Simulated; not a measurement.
**Charge state −3 of N_i (6-fold void) in GaN (P6_3mc)**

Aim: the structure, spin and electronic states of N_i (6-fold void) in GaN (P6_3mc) with charge −3. The model is a cell of 72 host atoms with 1 N put in.

Main program and level: unnamed code; plane-wave PAW DFT, r2SCAN and HSE06; relaxation and single points of a defect supercell at fixed charge in a uniform background.

This is a report of a sequence of runs, with most program output left out.

## (1) Set-up

The cell holds 73 atoms: 36 Ga and 37 N. Its edges and angles: a = 9.550 Å, b = 9.550 Å, c = 10.368 Å, α = 90.0°, β = 90.0°, γ = 120.0°. It derives from GaN (space group P6_3mc). Nearest the centre at fractional (0.721, 0.776, 0.344): N73 at 0.00 Å, N43 at 1.87 Å, Ga41 at 1.87 Å, N67 at 1.87 Å, Ga65 at 1.87 Å, Ga66 at 1.87 Å, N68 at 1.87 Å, N35 at 2.91 Å. The cell carries charge −3.

Structure file:

The host's dielectric constants go in as inputs: (5.83, 5.83, 6.02) for the electrons alone, (10.10, 10.10, 11.19) with the ions, computed on the host (DFPT, PBEsol).

The cell's shortest repeat is 9.5 Å.

## (2) Relaxing the atoms, r2SCAN

Random displacements of about 0.05 Å break the site symmetry at the start, so that the relaxation can reach a distorted minimum if there is one. Forces are taken at one point at (¼, ¼, ¼). The cell holds 3 electrons more than the neutral one, with a uniform background that keeps it neutral on the whole.

qm3.relax/input.yaml

```yaml
crystal:
  lattice:
    - [3.18327261, 0.0, 0.0]
    - [-1.5916363, 2.75679494, 0.0]
    - [0.0, 0.0, 5.18383173]
  atoms:
    - { symbol: Ga, position: [0.666667, 0.333333, 0.499106] }
    - { symbol: Ga, position: [0.333333, 0.666667, 0.999106] }
    - { symbol: "N", position: [0.666667, 0.333333, 0.875894] }
    - { symbol: "N", position: [0.333333, 0.666667, 0.375894] }
  supercell: [3, 3, 2]
  defects:
    - { interstitial: { symbol: "N", position: [0.72109, 0.775513, 0.34375] } }
total_charge: -3
basis:
  ecutwfc: 500
  xc_grid: 2
hamiltonian:
  xc: r2scan
  pseudopotentials: { kind: paw, paw: { folder: soft_1 } }
kpoints:
  mp_grid: { grid: [1, 1, 1], shift: [0.25, 0.25, 0.25] }
scf:
  occupations: { method: fixed }
  max_iter: 100
output:
  forces: true
  charged_corrections:
    epsilon: [5.83, 5.83, 6.02]
    static_epsilon: [10.1, 10.1, 11.19]
    defect_position: [0.72109, 0.775513, 0.34375]
relax:
  f_tol: 0.02
  max_steps: 60
  random_displacement: { amplitude: 0.05, seed: 4259 }
checkpoint:
  write: "../qm3.relax.run"
  compress: false
  write_wavefunctions: true
  write_every: 100000
```

The run is started by

```console
> dft run input.yaml --threads 32 --pin off --max-ram 84787MiB --backend cuda --events-out ev --progress --plain --runs-dir out --max-vram 78GiB
```

Wall time 9 s (1 × NVIDIA GB200 with 32 threads of Arm Neoverse V2, shared host); peak memory 1.7 GiB.

The steps of the relaxation:

```csv
step,energy less that of the first step (eV),largest force component (eV/Å)
1,0.0000,5.5711
2,-4.2162,4.3319
3,-7.1979,2.8135
4,-8.3283,2.6131
5,-9.0322,1.0992
6,-9.2747,0.2692
7,-9.2927,0.2801
8,-9.3064,0.2119
9,-9.3140,0.0431
10,-9.3157,0.0216
11,-9.3158,0.0040
```

The atoms that moved most (Å, from the sites as typed, ahead of the random displacement, the mean shift of all atoms taken out):

```csv
atom,dx,dy,dz,length
N73,-0.070,-0.849,0.004,0.852
N43,-0.240,0.154,0.196,0.346
N67,0.209,0.085,0.167,0.281
N35,0.040,-0.207,0.168,0.270
Ga34,0.130,0.102,-0.140,0.216
N68,0.000,0.129,-0.153,0.200
Ga66,-0.012,-0.142,-0.138,0.198
Ga33,-0.004,0.173,0.092,0.196
```

The largest force component ends at 0.0040 eV/Å, within the tolerance of 0.02 eV/Å. The energy fell by 9.32 eV, counted from the randomly displaced start.

Neighbours of N73 at the end:

```csv
atom,distance (Å)
Ga41,1.891
Ga33,1.934
Ga65,1.935
Ga34,2.203
Ga66,2.209
N43,2.348
N67,2.389
N35,2.389
Ga58,2.419
```

## (3) Single point

The relaxed structure is kept and the sampling changed to a 2×2×2 shifted mesh. This run also reports how far each state near the gap is spread.

The sampling is now a 2×2×2 shifted mesh.

qm3.semi/input.yaml

```yaml
crystal:
  checkpoint: "../qm3.relax.run"
  host: checkpoint
total_charge: -3
basis:
  ecutwfc: 500
  xc_grid: 2
hamiltonian:
  xc: r2scan
  pseudopotentials: { kind: paw, paw: { folder: soft_1 } }
kpoints:
  mp_grid: { grid: [2, 2, 2], shift: [0.5, 0.5, 0.5] }
scf:
  occupations: { method: fixed }
  max_iter: 100
output:
  forces: true
  charged_corrections:
    epsilon: [5.83, 5.83, 6.02]
    static_epsilon: [10.1, 10.1, 11.19]
    defect_position: [0.72109, 0.775513, 0.34375]
  eigenvalues: true
  eigenstates: { localisation: true }
checkpoint:
  read: "../qm3.relax.run"
  write: "../qm3.semi.run"
  compress: false
  write_wavefunctions: false
  write_every: 100000
```

The job ended after 3.3 s (1 × NVIDIA GB200 with 32 threads; peak memory 1.6 GiB; 26 s of CPU time).

Under r2SCAN at a 2×2×2 shifted mesh the largest force component on this structure is 0.08 eV/Å.

States next to the filling edge at the first k-point, on the run's own zero (eigenstates.tsv). The participation number counts the atoms that a state is spread over, of 73; bands count from 0.

```csv
spin,band,energy (eV),occupation,participation,largest share on,share
both,322,9.179,2.00,33.5,N43,0.07
both,323,9.397,2.00,29.0,N43,0.09
both,324,9.424,2.00,31.4,N36,0.06
both,325,10.997,2.00,5.5,N73,0.39
both,326,11.173,2.00,5.3,N73,0.39
both,327,11.298,2.00,5.1,N73,0.41
both,328,13.413,0.00,67.4,N8,0.02
both,329,14.121,0.00,55.7,Ga42,0.03
both,330,14.270,0.00,62.5,N72,0.03
both,331,14.412,0.00,56.9,Ga5,0.04
both,332,14.487,0.00,63.8,Ga14,0.03
```

Under r2SCAN at the first k-point of a 2×2×2 shifted mesh, the highest filled state is spread over 5 of 73 atoms, and the lowest empty one, 2.12 eV above it, is spread over 67 of 73 atoms.

## (4) Relaxation, HSE06

A change of functional changes the forces, most of all where a carrier localises, so the structure is relaxed again under HSE06.

The sampling is now one point at (¼, ¼, ¼).

qm3.hrelax/input.yaml

```yaml
crystal:
  checkpoint: "../qm3.relax.run"
  host: checkpoint
total_charge: -3
basis:
  ecutwfc: 420
  xc_grid: 2
hamiltonian:
  xc: hse06
  pseudopotentials: { kind: paw, paw: { folder: soft_1 } }
kpoints:
  mp_grid: { grid: [1, 1, 1], shift: [0.25, 0.25, 0.25] }
scf:
  occupations: { method: fixed }
  max_iter: 100
output:
  forces: true
  charged_corrections:
    epsilon: [5.83, 5.83, 6.02]
    static_epsilon: [10.1, 10.1, 11.19]
    defect_position: [0.72109, 0.775513, 0.34375]
relax:
  f_tol: 0.03
  max_steps: 40
  escape_saddle: false
checkpoint:
  write: "../qm3.hrelax.run"
  compress: false
  write_wavefunctions: true
  write_every: 100000
```

Elapsed: 13 s, on 1 × NVIDIA GB200 with 32 threads; peak memory 2.5 GiB.

Hardly anything moved in the relaxation; the energy changed by under 0.2 meV an atom.

The largest force component ends at 0.0276 eV/Å, within the tolerance of 0.03 eV/Å. The energy fell by 0.00 eV.

Neighbours of N73 at the end:

```csv
atom,distance (Å)
Ga41,1.891
Ga33,1.934
Ga65,1.934
Ga34,2.202
Ga66,2.208
N43,2.343
N35,2.384
N67,2.385
Ga58,2.417
```

## (5) Single point on the relaxed structure

This run also reports how far each state near the gap is spread.

qm3.hyb/input.yaml

```yaml
crystal:
  checkpoint: "../qm3.hrelax.run"
  host: checkpoint
total_charge: -3
basis:
  ecutwfc: 420
  xc_grid: 2
hamiltonian:
  xc: hse06
  pseudopotentials: { kind: paw, paw: { folder: soft_1 } }
kpoints:
  mp_grid: { grid: [1, 1, 1], shift: [0.25, 0.25, 0.25] }
scf:
  occupations: { method: fixed }
  max_iter: 100
output:
  forces: true
  charged_corrections:
    epsilon: [5.83, 5.83, 6.02]
    static_epsilon: [10.1, 10.1, 11.19]
    defect_position: [0.72109, 0.775513, 0.34375]
  eigenvalues: true
  eigenstates: { localisation: true }
checkpoint:
  read: "../qm3.hrelax.run"
  write: "../qm3.hyb.run"
  compress: false
  write_wavefunctions: false
  write_every: 100000
```

Elapsed: 7.4 s, on 1 × NVIDIA GB200 with 32 threads; peak memory 2.5 GiB; 39 s of CPU time.

Under HSE06 at one point at (¼, ¼, ¼), the highest filled state is spread over 5 of 73 atoms, and the lowest empty one, 2.93 eV above it, is spread over 67 of 73 atoms.

From the caveats of place-levels on the HSE06 run of this state at one point at (¼, ¼, ¼), each cut to its opening words:

- charge −3: how wide its charge is, is not read beside other atoms or cores, and a band state would take no correction
- charge −3: the far atoms show a dipole or second moment of the defect's charge, for which the correction takes or leaves out 0.074 eV: further moments aren't read, and [...]
- charge −3: its displacements don't fall off away from the defect: farther atoms stand 0.053 Å off the host's places

## (6) Outcome

```json
{
  "charge": "−3",
  "total moment": "none, the run has no spin polarisation",
  "energy gained in the first finished relaxation of this state as set up": "9.32 eV, from the start as set up",
  "largest displacement from the places given at the start (HSE06)": "0.86 Å, counted against the far atoms",
  "neighbours of N73 (HSE06)": "Ga 1.89, Ga 1.93, Ga 1.93, Ga 2.20, Ga 2.21, N 2.34, N 2.38, N 2.38 Å",
  "highest filled state at the first k-point (r2SCAN, 2×2×2 shifted mesh)": "spread over 5 of 73 atoms",
  "lowest empty state at the first k-point (r2SCAN, 2×2×2 shifted mesh)": "2.12 eV above it, spread over 67 of 73 atoms",
  "highest filled state at the first k-point (HSE06, one point at (¼, ¼, ¼))": "spread over 5 of 73 atoms",
  "lowest empty state at the first k-point (HSE06, one point at (¼, ¼, ¼))": "2.93 eV above it, spread over 67 of 73 atoms"
}
```

What this shows: At charge −3 the cell relaxes by 9.32 eV from its start (a figure that depends in part on that start) in its first finished relaxation; after the last one (HSE06) atoms stand up to 0.86 Å from the places given at the start; at the first k-point (r2SCAN, 2×2×2 shifted mesh) the highest filled state is spread over 5 of 73 atoms and the lowest empty one lies 2.12 eV above it. place-levels (HSE06) holds charge −3 at 0 μB (lowest) and 2 μB (1.55 eV over the lowest), and puts (−2/−3) at 3.76 eV (no change of the lowest state) above the valence top, with a gap of 3.20 eV. The energy fell by 9.316 eV from the randomly displaced start; against the sites as typed, N73 ends farthest off, by 0.85 Å, once the mean shift is taken out. N73 ends 0.85 Å from where it was put, so the defect's name tells the start alone. Under r2SCAN at a 2×2×2 shifted mesh, the place-levels run that reads this state adds a band-filling term of -0.29 eV, which it does where it finds carriers beyond a band edge of the host. Keep in mind (HSE06 results): one k-point off the zone centre stands for the whole zone.

[Logs are printed without paths, hosts, clocks, repeated set-up lines and the standing remarks that a program may print on its own settings, such as how far it seeks lower states.]

[Hosts, paths, dates, database ids (printed as entryN), source tags and the programs' standing remarks are cut or masked in the printed files.]

[A defect's name tells the site on which it was built; relaxed atoms can leave that site.]

[For some hosts the program warned that the k-mesh of the response run may be too coarse for force constants and the static dielectric constant; such warnings are not shown here.]
